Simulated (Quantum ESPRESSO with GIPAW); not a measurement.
# Assigning the 17O lines of LiTaO3

The values are calculated: DFT, PBEsol, plane-wave PAW (pslibrary 1.0.0 recipes), scalar-relativistic, GIPAW shieldings (Quantum ESPRESSO with GIPAW, a patched development version). Shieldings are without the macroscopic shape term, which is common to all sites.

```cif
data_structure
_symmetry_space_group_name_H-M 'P 1'
_symmetry_Int_Tables_number 1
_cell_length_a 5.1172
_cell_length_b 8.8346
_cell_length_c 4.7498
_cell_angle_alpha 90.000
_cell_angle_beta 90.000
_cell_angle_gamma 90.000
_cell_volume 214.73
loop_
_atom_site_label
_atom_site_type_symbol
_atom_site_fract_x
_atom_site_fract_y
_atom_site_fract_z
_atom_site_occupancy
Ta1 Ta 0.95652 0.75000 0.05977 1
Ta2 Ta 0.45652 0.75000 0.44023 1
Ta3 Ta 0.04348 0.25000 0.94023 1
Ta4 Ta 0.54348 0.25000 0.55977 1
O5 O 0.28692 0.10863 0.71928 1
O6 O 0.78692 0.39137 0.78072 1
O7 O 0.71308 0.60863 0.28072 1
O8 O 0.21308 0.89137 0.21928 1
O9 O 0.71308 0.89137 0.28072 1
O10 O 0.21308 0.60863 0.21928 1
O11 O 0.28692 0.39137 0.71928 1
O12 O 0.78692 0.10863 0.78072 1
O13 O 0.63776 0.75000 0.79140 1
O14 O 0.13776 0.75000 0.70860 1
O15 O 0.36224 0.25000 0.20860 1
O16 O 0.86224 0.25000 0.29140 1
Li17 Li 0.00000 0.00000 0.50000 1
Li18 Li 0.50000 0.50000 0.00000 1
Li19 Li 0.00000 0.50000 0.50000 1
Li20 Li 0.50000 0.00000 0.00000 1
```

The cell is a computed entry of the Materials Project; it need not be the form that is stable at ambient conditions. The coordinates shown are those after relaxation (atoms relaxed).

The O sites:

| site | atom no. | atoms in cell | site symmetry | surroundings | bonds (Å) |
| --- | --- | --- | --- | --- | --- |
| O(1) | 5 | 8 | 1 | bound to Ta2Li2 | 1.96 to 2.05 |
| O(2) | 13 | 4 | m | bound to Ta2Li2 | 1.91 to 2.52 |

The lines, in order of position:

| line | σ_iso (ppm) | relative area | span (ppm) | skew |
| --- | --- | --- | --- | --- |
| A | -172.2 | 2 | 199.7 | -0.78 |
| B | -196.5 | 1 | 408.8 | 0.16 |

Q: Assign the lines to the sites.

A: A is O(1) (bound to Ta2Li2); B is O(2) (bound to Ta2Li2). The areas settle A and B, whose multiplicities are unique.

Measured cost of this study's runs, whether or not they are used above (PBEsol, LiTaO3, 20 atoms, k-mesh 4×3×5, cutoff 55 Ry), all on 4 MPI ranks of Arm Neoverse N1, shared host:

| program | run | wall time |
| --- | --- | --- |
| Quantum ESPRESSO's pw.x | SCF | 16 min |
| Quantum ESPRESSO's gipaw.x | NMR shieldings | 84 min |

Each time is that of one step. Some steps read the files of earlier runs, which need not all be listed here.

[Banner, clock, file and message-heading lines were taken out of the pw.x and gipaw.x logs.]

[Logs are printed without paths, hosts, clocks, repeated set-up lines and the standing remarks that a program may print on its own settings, such as how far it seeks lower states.]

[Hosts, paths, dates, database ids (printed as entryN), source tags and the programs' standing remarks are cut or masked in the printed files.]

[This study's Quantum ESPRESSO runs used a patched development version (8.0dev).]
